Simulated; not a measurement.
# The substitutional impurity I_O in Al2O3 (R-3c) at charge −1

How does the lattice of Al2O3 (R-3c) respond to I_O at charge −1, and which states lie at the filling edge? The model is a cell of 80 host atoms with 1 O taken out and 1 I put in.

Calculated with an electronic-structure code; plane-wave PAW DFT, PBEsol; relaxation and single points of a defect supercell at fixed charge in a uniform background.

## (1) The structure

The cell holds 80 atoms: 32 Al, 47 O and 1 I. Its edges and angles: a = 10.278 Å, b = 10.278 Å, c = 10.278 Å, α = 55.3°, β = 55.3°, γ = 55.3°. It derives from Al2O3 (space group R-3c). Nearest the centre at fractional (0.625, 0.278, 0.472): I49 at 0.00 Å, Al2 at 1.86 Å, Al41 at 1.86 Å, Al53 at 1.97 Å, Al54 at 1.97 Å, O16 at 2.53 Å, O80 at 2.53 Å, O58 at 2.62 Å. The cell carries charge −1.

Known beforehand: the electronic dielectric constant, (3.29, 3.29, 3.26), and the static one, (9.66, 9.66, 11.75), from a response run on this crystal (DFPT, PBEsol) at that run's own cell.

The cell's shortest repeat is 9.5 Å.

## (2) Relaxation, PBEsol

Random displacements of about 0.05 Å break the site symmetry at the start, so that the relaxation can reach a distorted minimum if there is one. Forces are taken at one point at (¼, ¼, ¼). The cell holds 1 electron more than the neutral one, with a uniform background that keeps it neutral on the whole.

Contents of qm1.relax/input.yaml:

```yaml
crystal:
  lattice:
    - [4.77330533, 2.75586912, 8.67524507]
    - [-4.77330533, 2.75586912, 8.67524507]
    - [0.0, -5.51173823, 8.67524507]
  atoms:
    - { symbol: Al, position: [0.3239766, 0.3239766, 0.3239766] }
    - { symbol: Al, position: [0.4260234, 0.4260234, 0.4260234] }
    - { symbol: Al, position: [0.0739766, 0.0739766, 0.0739766] }
    - { symbol: Al, position: [0.1760234, 0.1760234, 0.1760234] }
    - { symbol: O, position: [0.22208415, 0.02791585, 0.375] }
    - { symbol: O, position: [0.47208415, 0.125, 0.27791585] }
    - { symbol: O, position: [0.02791585, 0.375, 0.22208415] }
    - { symbol: O, position: [0.375, 0.22208415, 0.02791585] }
    - { symbol: O, position: [0.125, 0.27791585, 0.47208415] }
    - { symbol: O, position: [0.27791585, 0.47208415, 0.125] }
    - { symbol: Al, position: [0.3239766, 0.3239766, 0.8239766] }
    - { symbol: Al, position: [0.4260234, 0.4260234, 0.9260234] }
    - { symbol: Al, position: [0.0739766, 0.0739766, 0.5739766] }
    - { symbol: Al, position: [0.1760234, 0.1760234, 0.6760234] }
    - { symbol: O, position: [0.22208415, 0.02791585, 0.875] }
    - { symbol: O, position: [0.47208415, 0.125, 0.77791585] }
    - { symbol: O, position: [0.02791585, 0.375, 0.72208415] }
    - { symbol: O, position: [0.375, 0.22208415, 0.52791585] }
    - { symbol: O, position: [0.125, 0.27791585, 0.97208415] }
    - { symbol: O, position: [0.27791585, 0.47208415, 0.625] }
    - { symbol: Al, position: [0.3239766, 0.8239766, 0.3239766] }
    - { symbol: Al, position: [0.4260234, 0.9260234, 0.4260234] }
    - { symbol: Al, position: [0.0739766, 0.5739766, 0.0739766] }
    - { symbol: Al, position: [0.1760234, 0.6760234, 0.1760234] }
    - { symbol: O, position: [0.22208415, 0.52791585, 0.375] }
    - { symbol: O, position: [0.47208415, 0.625, 0.27791585] }
    - { symbol: O, position: [0.02791585, 0.875, 0.22208415] }
    - { symbol: O, position: [0.375, 0.72208415, 0.02791585] }
    - { symbol: O, position: [0.125, 0.77791585, 0.47208415] }
    - { symbol: O, position: [0.27791585, 0.97208415, 0.125] }
    - { symbol: Al, position: [0.3239766, 0.8239766, 0.8239766] }
    - { symbol: Al, position: [0.4260234, 0.9260234, 0.9260234] }
    - { symbol: Al, position: [0.0739766, 0.5739766, 0.5739766] }
    - { symbol: Al, position: [0.1760234, 0.6760234, 0.6760234] }
    - { symbol: O, position: [0.22208415, 0.52791585, 0.875] }
    - { symbol: O, position: [0.47208415, 0.625, 0.77791585] }
    - { symbol: O, position: [0.02791585, 0.875, 0.72208415] }
    - { symbol: O, position: [0.375, 0.72208415, 0.52791585] }
    - { symbol: O, position: [0.125, 0.77791585, 0.97208415] }
    - { symbol: O, position: [0.27791585, 0.97208415, 0.625] }
    - { symbol: Al, position: [0.8239766, 0.3239766, 0.3239766] }
    - { symbol: Al, position: [0.9260234, 0.4260234, 0.4260234] }
    - { symbol: Al, position: [0.5739766, 0.0739766, 0.0739766] }
    - { symbol: Al, position: [0.6760234, 0.1760234, 0.1760234] }
    - { symbol: O, position: [0.72208415, 0.02791585, 0.375] }
    - { symbol: O, position: [0.97208415, 0.125, 0.27791585] }
    - { symbol: O, position: [0.52791585, 0.375, 0.22208415] }
    - { symbol: O, position: [0.875, 0.22208415, 0.02791585] }
    - { symbol: I, position: [0.625, 0.27791585, 0.47208415] }
    - { symbol: O, position: [0.77791585, 0.47208415, 0.125] }
    - { symbol: Al, position: [0.8239766, 0.3239766, 0.8239766] }
    - { symbol: Al, position: [0.9260234, 0.4260234, 0.9260234] }
    - { symbol: Al, position: [0.5739766, 0.0739766, 0.5739766] }
    - { symbol: Al, position: [0.6760234, 0.1760234, 0.6760234] }
    - { symbol: O, position: [0.72208415, 0.02791585, 0.875] }
    - { symbol: O, position: [0.97208415, 0.125, 0.77791585] }
    - { symbol: O, position: [0.52791585, 0.375, 0.72208415] }
    - { symbol: O, position: [0.875, 0.22208415, 0.52791585] }
    - { symbol: O, position: [0.625, 0.27791585, 0.97208415] }
    - { symbol: O, position: [0.77791585, 0.47208415, 0.625] }
    - { symbol: Al, position: [0.8239766, 0.8239766, 0.3239766] }
    - { symbol: Al, position: [0.9260234, 0.9260234, 0.4260234] }
    - { symbol: Al, position: [0.5739766, 0.5739766, 0.0739766] }
    - { symbol: Al, position: [0.6760234, 0.6760234, 0.1760234] }
    - { symbol: O, position: [0.72208415, 0.52791585, 0.375] }
    - { symbol: O, position: [0.97208415, 0.625, 0.27791585] }
    - { symbol: O, position: [0.52791585, 0.875, 0.22208415] }
    - { symbol: O, position: [0.875, 0.72208415, 0.02791585] }
    - { symbol: O, position: [0.625, 0.77791585, 0.47208415] }
    - { symbol: O, position: [0.77791585, 0.97208415, 0.125] }
    - { symbol: Al, position: [0.8239766, 0.8239766, 0.8239766] }
    - { symbol: Al, position: [0.9260234, 0.9260234, 0.9260234] }
    - { symbol: Al, position: [0.5739766, 0.5739766, 0.5739766] }
    - { symbol: Al, position: [0.6760234, 0.6760234, 0.6760234] }
    - { symbol: O, position: [0.72208415, 0.52791585, 0.875] }
    - { symbol: O, position: [0.97208415, 0.625, 0.77791585] }
    - { symbol: O, position: [0.52791585, 0.875, 0.72208415] }
    - { symbol: O, position: [0.875, 0.72208415, 0.52791585] }
    - { symbol: O, position: [0.625, 0.77791585, 0.97208415] }
    - { symbol: O, position: [0.77791585, 0.97208415, 0.625] }
  host:
    repeats: [2, 2, 2]
    atoms:
      - { symbol: Al, position: [0.6479532, 0.6479532, 0.6479532] }
      - { symbol: Al, position: [0.8520468, 0.8520468, 0.8520468] }
      # ... 8 more atoms of the perfect host
total_charge: -1
basis:
  ecutwfc: 420
  xc_grid: 2
hamiltonian:
  xc: pbesol
  pseudopotentials: { kind: paw, paw: { folder: soft_1 }, xc_functional: pbe }
kpoints:
  mp_grid: { grid: [1, 1, 1], shift: [0.25, 0.25, 0.25] }
scf:
  occupations: { method: fixed }
  max_iter: 100
output:
  forces: true
  charged_corrections:
    epsilon: [3.29, 3.29, 3.26]
    static_epsilon: [9.66, 9.66, 11.75]
    defect_position: [0.625, 0.277916, 0.472084]
relax:
  f_tol: 0.02
  max_steps: 80
  random_displacement: { amplitude: 0.05, seed: 7952 }
checkpoint:
  write: "../qm1.relax.run"
  compress: false
  write_wavefunctions: true
  write_every: 100000
```

Started as:

```bash
dft run input.yaml --threads 4 --pin off --max-ram 7536MiB --backend cpu --events-out ev --progress --plain --runs-dir out
```

Numbers of over 12 decimals in the logs are rounded to 6 here.

The log of the run:

```text
[... repeated set-up lines and file paths are left out, and long positions are rounded to six places ...]
Engine: dft, aarch64-unknown-linux-gnu
Pseudopotentials: kind: paw
Pseudopotential: Al, paw, valence charge 3, recommended cutoff 420 eV (normal), soft_1/Al.paw
Pseudopotential: O, paw, valence charge 6, recommended cutoff 420 eV (normal), soft_1/O.paw
Pseudopotential: I, paw, valence charge 17, recommended cutoff 420 eV (normal), soft_1/I.paw
Functional definition: PBEsol
  exchange = pbesol_x
  correlation = pbesol_c
Crystal: 80 atoms, lattice volume = 684.717 Å³
Basis set: ecut = 420 eV, 13355 PW (Γ), exchange–correlation on 144×144×144 points (8 copies of the dense FFT grid, shifted against one another)
Bands: 278, of which v1, the nominal top of the filled ones, is band 198 counted from 1 (197 counted from 0)
Symmetry: 1 space group operations
k-points: 1
Non-local potential: Al, projectors of the file, l = 0: 2, l = 1: 2, l = 2: 1
Non-local potential: O, projectors of the file, l = 0: 2, l = 1: 2, l = 2: 1
Non-local potential: I, projectors of the file, l = 0: 2, l = 1: 2, l = 2: 2, l = 3: 1
PAW form: soft (Blöchl's): semilocal exchange-correlation on the pseudo side does not see the compensation charge
PAW frozen core: Al, regenerated for the run's functional, and the local potential with it (the file was generated under x = pbe(κ = 0.804, μ = 0.219515), c = pbe(β = 0.066725))
PAW frozen core: O, regenerated for the run's functional, and the local potential with it (the file was generated under x = pbe(κ = 0.804, μ = 0.219515), c = pbe(β = 0.066725))
PAW frozen core: I, regenerated for the run's functional, and the local potential with it (the file was generated under x = pbe(κ = 0.804, μ = 0.219515), c = pbe(β = 0.066725))
PAW one-centre angular grid: Al, 110 points (default); XC on 64 Gauss nodes
PAW one-centre angular grid: O, 110 points (default); XC on 64 Gauss nodes
PAW one-centre angular grid: I, 590 points (default); XC on 64 Gauss nodes
Initial density: superposition of atomic densities (chi_scale 0.1, normalization cell, long waves kept (reshape's long-wave potential 0.40 eV rms))
Initial wavefunctions: pseudopotential atomic-orbital guess
Functional: x = pbesol(κ = 0.804, μ = 0.123457), c = pbesol(β = 0.046)
SCF iter   1: F=—  HF=-50680.785102 eV  |F-HF|=—  |Δ(HF+E_count)|=         —  Δρ=1.10e-1  dr2=8.79e1  ethr=3.10e-3  ⟨swp⟩=7.0  Hψ=918  notcnv=0  defer=77
preconditioner: auto → Resta (q_TF=auto, 2.490 Å⁻¹)  ε∞=3.4  [insulator: Δε(μ)=0.193 eV  Ē_g=18.108 eV  n_scr=174 (ndim 8)  ℏωp=27.9 eV  f_vac=0.000  ε∞_Penn≈3.4]
SCF iter   2: F=—  HF=-50659.360092 eV  |F-HF|=—  |Δ(HF+E_count)|=    2.14e1  Δρ=3.94e-2  dr2=6.24e0  ethr=3.10e-3  ⟨swp⟩=4.0  Hψ=502  notcnv=0  defer=75
SCF iter   3: F=—  HF=-50657.829047 eV  |F-HF|=—  |Δ(HF+E_count)|=    1.53e0  Δρ=1.99e-2  dr2=1.55e0  ethr=1.58e-3  ⟨swp⟩=3.0  Hψ=210  notcnv=0  defer=78
SCF iter   4: F=—  HF=-50657.512474 eV  |F-HF|=—  |Δ(HF+E_count)|=   3.17e-1  Δρ=3.89e-3  dr2=7.12e-2  ethr=3.90e-4  ⟨swp⟩=3.0  Hψ=355  notcnv=0  defer=78
SCF iter   5: F=—  HF=-50657.500719 eV  |F-HF|=—  |Δ(HF+E_count)|=   1.18e-2  Δρ=1.21e-3  dr2=7.82e-3  ethr=1.80e-5  ⟨swp⟩=4.0  Hψ=405  notcnv=0  defer=78
SCF iter   6: F=—  HF=-50657.501932 eV  |F-HF|=—  |Δ(HF+E_count)|=   1.21e-3  Δρ=2.93e-4  dr2=4.58e-4  ethr=1.98e-6  ⟨swp⟩=3.0  Hψ=455  notcnv=0  defer=78
SCF iter   7: F=—  HF=-50657.502114 eV  |F-HF|=—  |Δ(HF+E_count)|=   1.83e-4  Δρ=1.40e-4  dr2=1.03e-4  ethr=1.16e-7  ⟨swp⟩=2.0  Hψ=393  notcnv=0  defer=78
SCF iter   8: F=—  HF=-50657.502115 eV  |F-HF|=—  |Δ(HF+E_count)|=   7.51e-7  Δρ=4.15e-5  dr2=1.04e-5  ethr=2.60e-8  ⟨swp⟩=3.0  Hψ=394  notcnv=0  defer=78
SCF iter   9: F=-50657.502117 eV  HF=-50657.502117 eV  |F-HF|=7.66e-8  |Δ(HF+E_count)|=   1.33e-6  Δρ=9.09e-6  dr2=6.20e-7  ethr=2.53e-9  ⟨swp⟩=5.0  Hψ=824  notcnv=0
SCF 1 converged in 9 iterations: F = -50657.502117 eV  dr2 = 6.20e-7
  greatest PAW one-centre occupation: 1.000 electrons in one spin orbital (limit 2), on the I atom at site 48 (counted from 0), in its partial waves of l = 2
relax step   1: F+E_penalty+E_count = -50657.50211662 eV  Δ(F+E_penalty+E_count) = +0.000e0 eV  max|allowed force component| = 2.095e1 eV/Å  Δτ_max = 0.0000 Å  (9 SCF iters, dr2 threshold 1.00e-5 eV, accepted)
[... the SCF cycles and remarks between the steps are left out from here to the last step ...]
relax step   2: F+E_penalty+E_count = -50668.04810544 eV  Δ(F+E_penalty+E_count) = -1.055e1 eV  max|allowed force component| = 9.121e0 eV/Å  Δτ_max = 0.1949 Å  (6 SCF iters, dr2 threshold 1.00e-4 eV, accepted)
relax step   3: F+E_penalty+E_count = -50673.19959213 eV  Δ(F+E_penalty+E_count) = -5.151e0 eV  max|allowed force component| = 3.309e0 eV/Å  Δτ_max = 0.2000 Å  (6 SCF iters, dr2 threshold 1.00e-4 eV, accepted)
relax step   4: F+E_penalty+E_count = -50674.13205581 eV  Δ(F+E_penalty+E_count) = -9.325e-1 eV  max|allowed force component| = 3.532e-1 eV/Å  Δτ_max = 0.1670 Å  (5 SCF iters, dr2 threshold 1.00e-4 eV, accepted)
relax step   5: F+E_penalty+E_count = -50673.91762667 eV  Δ(F+E_penalty+E_count) = +2.144e-1 eV  max|allowed force component| = 6.874e-1 eV/Å  Δτ_max = 0.1761 Å  (6 SCF iters, dr2 threshold 7.80e-6 eV, rejected (line search))
SCF iter   1: F=—  HF=-50674.243134 eV  |F-HF|=—  |Δ(HF+E_count)|=         —  Δρ=6.26e-3  dr2=2.57e-1  ethr=7.47e-4  ⟨swp⟩=6.0  Hψ=625  notcnv=0  defer=77
SCF iter   2: F=—  HF=-50674.179259 eV  |F-HF|=—  |Δ(HF+E_count)|=   6.39e-2  Δρ=3.23e-3  dr2=6.29e-2  ethr=6.49e-5  ⟨swp⟩=4.0  Hψ=438  notcnv=0  defer=78
SCF iter   3: F=—  HF=-50674.162722 eV  |F-HF|=—  |Δ(HF+E_count)|=   1.65e-2  Δρ=1.26e-3  dr2=8.01e-3  ethr=1.59e-5  ⟨swp⟩=3.0  Hψ=358  notcnv=0  defer=78
SCF iter   4: F=—  HF=-50674.160906 eV  |F-HF|=—  |Δ(HF+E_count)|=   1.82e-3  Δρ=2.71e-4  dr2=3.31e-4  ethr=2.02e-6  ⟨swp⟩=2.0  Hψ=397  notcnv=0  defer=78
SCF iter   5: F=—  HF=-50674.160907 eV  |F-HF|=—  |Δ(HF+E_count)|=   1.05e-6  Δρ=7.31e-5  dr2=2.73e-5  ethr=8.35e-8  ⟨swp⟩=2.0  Hψ=356  notcnv=0  defer=78
SCF iter   6: F=—  HF=-50674.161344 eV  |F-HF|=—  |Δ(HF+E_count)|=   4.37e-4  Δρ=2.72e-5  dr2=3.31e-6  ethr=6.89e-9  ⟨swp⟩=2.0  Hψ=451  notcnv=0  defer=78
SCF iter   7: F=—  HF=-50674.161344 eV  |F-HF|=—  |Δ(HF+E_count)|=   1.52e-7  Δρ=5.60e-6  dr2=2.03e-7  ethr=8.35e-10  ⟨swp⟩=2.0  Hψ=395  notcnv=0  defer=78
SCF iter   8: F=-50674.161344 eV  HF=-50674.161344 eV  |F-HF|=9.34e-9  |Δ(HF+E_count)|=   3.31e-8  Δρ=2.09e-6  dr2=2.31e-8  ethr=2.53e-11  ⟨swp⟩=4.0  Hψ=824  notcnv=0
SCF 6 converged in 8 iterations: F = -50674.161344 eV  dr2 = 2.31e-8
relax step   6: F+E_penalty+E_count = -50674.16134358 eV  Δ(F+E_penalty+E_count) = -2.929e-2 eV  max|allowed force component| = 1.962e-2 eV/Å  Δτ_max = 0.0294 Å  (8 SCF iters, accepted)
NSCF: frozen V_eff on 1 k-points
the band table was solved once a step of the walk had ended and its energy, with any forces and stress, was formed, with the checks that follow a solve (1376 applications of the Hamiltonian). They found nothing against the state; [...]
SCF converged after 8 iterations
Free energy (F): -50674.161344 eV
Harris-Foulkes:  -50674.161344 eV  (|F-HF|=9.34e-9)
Internal energy: -50674.161344 eV  (E = F + TS)
E sigma→0 (E₀):  -50674.161344 eV
Fermi energy:    14.335410 eV
--- Per-component energies (eV) ---
  E_band       = 323.794990
  E_kinetic    = 9155.804992
  E_local      = -17023.270664  (includes V_loc(G=0)·N_el)
  E_nonlocal   = 2912.591908
  E_hartree    = 6638.689784
  E_xc         = -4747.000233
  E_vxc        = -5473.687455  (∫ρ·V_xc dr)
  E_paw        = -26735.575276  (= ΣΔE_a)
  E_vpaw       = -2525.053932  (= ΣTr[D̂ρ^β])
  E_aug_tail   = 0.034647  (compensation charges beyond the density's cutoff)
  E_ewald      = -20878.119618
  E_core_change = 2.683118  (= ΣΔE_core)
  E_smearing   = -0.000000  (= −TS)
  E_closure    = -0.000000  (closes the sum)
  E_deformation_potential = -19.086732  (in the stress; not in F)
  Σ components = -50674.161344   (vs F -50674.161344, Δ=0.00e0)
--- Forces (eV/Å), atoms counted from 1 ---
  atom   1  Al     0.00022042     0.00242596     0.00431121
  atom   2  Al     0.00143942     0.00198247    -0.00589121
  [... 13 atoms left out ...]
  atom  16  O     -0.00552470    -0.00381016    -0.00052802
  [... 1 atom left out ...]
  atom  18  O     -0.00787505     0.00274836     0.00049258
  [... 22 atoms left out ...]
  atom  41  Al    -0.00335452     0.00456438     0.00516236
  [... 3 atoms left out ...]
  atom  45  O      0.00218840    -0.00368555     0.00026882
  [... 3 atoms left out ...]
  atom  49  I      0.00925610    -0.01961737    -0.00007819
  [... 3 atoms left out ...]
  atom  53  Al    -0.00433550     0.00499205     0.00972877
  atom  54  Al    -0.00229620     0.00751399    -0.00664659
  [... 3 atoms left out ...]
  atom  58  O      0.00326090     0.00826687     0.00006518
  [... 21 atoms left out ...]
  atom  80  O      0.00618336     0.00047258     0.00070333
  max |Σ_I F_I| component: 1.43e-5 eV/Å
--- Charged-cell corrections in eV (Makov–Payne, q = -1.000 e, ε = [9.660, 9.660, 11.750]) ---
  F (periodic)     = -50674.161344  (uncorrected; the corrections below are reported, never added to it)
  E_corr1          = +0.228800  (monopole, q²α_M/2ε̄L, of the cell on which ε is isotropic)
  F Makov-Payne    = -50673.932544  (F + E_corr1; no measured alignment; for a localised charge, not one spread in a band: unchecked)
  no potential alignment in this run, which stands beside a crystal: run the host's input off dft write-host-input, and read the two finished runs by dft place-levels (neither reads a slab, a wire or a sheet, whose cell leaves a vacuum)
--- Band table (eV) ---
  k-point 0: bands = ["-34.9420", "-34.9343", "-34.8624", "-34.8403", [... 270 left out ...] "20.9189", "20.9643", "21.0293", "21.0662"]
--- Relaxed structure (6 steps of the walk, 5 accepted, 0 SCFs on fresh bases) ---
  F+E_penalty+E_count = -50674.16134358 eV   max|allowed force component| = 1.962e-2 eV/Å
  atoms:
    - { symbol: Al, position: [0.320846, 0.318581, 0.322345] }
    - { symbol: Al, position: [0.370298, 0.475807, 0.410616] }
    [... 13 atoms left out ...]
    - { symbol: O, position: [0.469955, 0.118278, 0.782048] }
    [... 1 atom left out ...]
    - { symbol: O, position: [0.364606, 0.221927, 0.527485] }
    [... 22 atoms left out ...]
    - { symbol: Al, position: [0.880430, 0.338713, 0.273993] }
    [... 3 atoms left out ...]
    - { symbol: O, position: [0.717915, 0.022303, 0.379080] }
    [... 3 atoms left out ...]
    - { symbol: I, position: [0.625355, 0.298936, 0.450440] }
    [... 3 atoms left out ...]
    - { symbol: Al, position: [0.555899, 0.052392, 0.586401] }
    - { symbol: Al, position: [0.694813, 0.162943, 0.697009] }
    [... 3 atoms left out ...]
    - { symbol: O, position: [0.886163, 0.221998, 0.527394] }
    [... 21 atoms left out ...]
    - { symbol: O, position: [0.780941, 0.967402, 0.631105] }
```

Wall time 58 s (4 threads of Arm Neoverse V1, shared host); peak memory 1.4 GiB; 3.6 min of CPU time.

Step by step:

| step | energy less that of the first step (eV) | largest force component (eV/Å) |
| --- | --- | --- |
| 1 | 0.0000 | 20.9519 |
| 2 | -10.5460 | 9.1213 |
| 3 | -15.6975 | 3.3094 |
| 4 | -16.6299 | 0.3532 |
| 5 | -16.4155 | 0.6874 |
| 6 | -16.6592 | 0.0196 |

Relaxation step 5 was tried and not accepted.

The atoms that moved most (Å, from the sites as typed, ahead of the random displacement, the mean shift of all atoms taken out):

| atom | dx | dy | dz | length |
| --- | --- | --- | --- | --- |
| Al2 | -0.509 | 0.069 | -0.184 | 0.545 |
| Al41 | 0.194 | 0.473 | 0.185 | 0.543 |
| Al53 | 0.012 | -0.177 | -0.235 | 0.294 |
| Al54 | 0.147 | -0.099 | 0.233 | 0.293 |
| O25 | -0.192 | -0.092 | -0.139 | 0.254 |
| O7 | 0.175 | 0.121 | 0.139 | 0.254 |
| I49 | -0.104 | 0.179 | -0.001 | 0.207 |
| Al33 | -0.126 | -0.098 | -0.028 | 0.162 |

The largest force component ends at 0.0196 eV/Å, within the tolerance of 0.02 eV/Å. The energy fell by 16.66 eV, counted from the randomly displaced start.

Neighbours of I49 at the end:

```
atom  distance (Å)
Al41         2.302
 Al2         2.302
Al53         2.404
Al54         2.404
 O47         2.728
 O65         2.730
 O16         2.757
 O80         2.757
 O18         2.779
 O58         2.780
```

(Part 1 of 2 ends here.)

[Logs are printed without paths, hosts, clocks, repeated set-up lines and the standing remarks that a program may print on its own settings, such as how far it seeks lower states.]

[Hosts, paths, dates, database ids (printed as entryN), source tags and the programs' standing remarks are cut or masked in the printed files.]

[A defect's name tells the site on which it was built; relaxed atoms can leave that site.]

[For some hosts the program warned that the k-mesh of the response run may be too coarse for force constants and the static dielectric constant; such warnings are not shown here.]
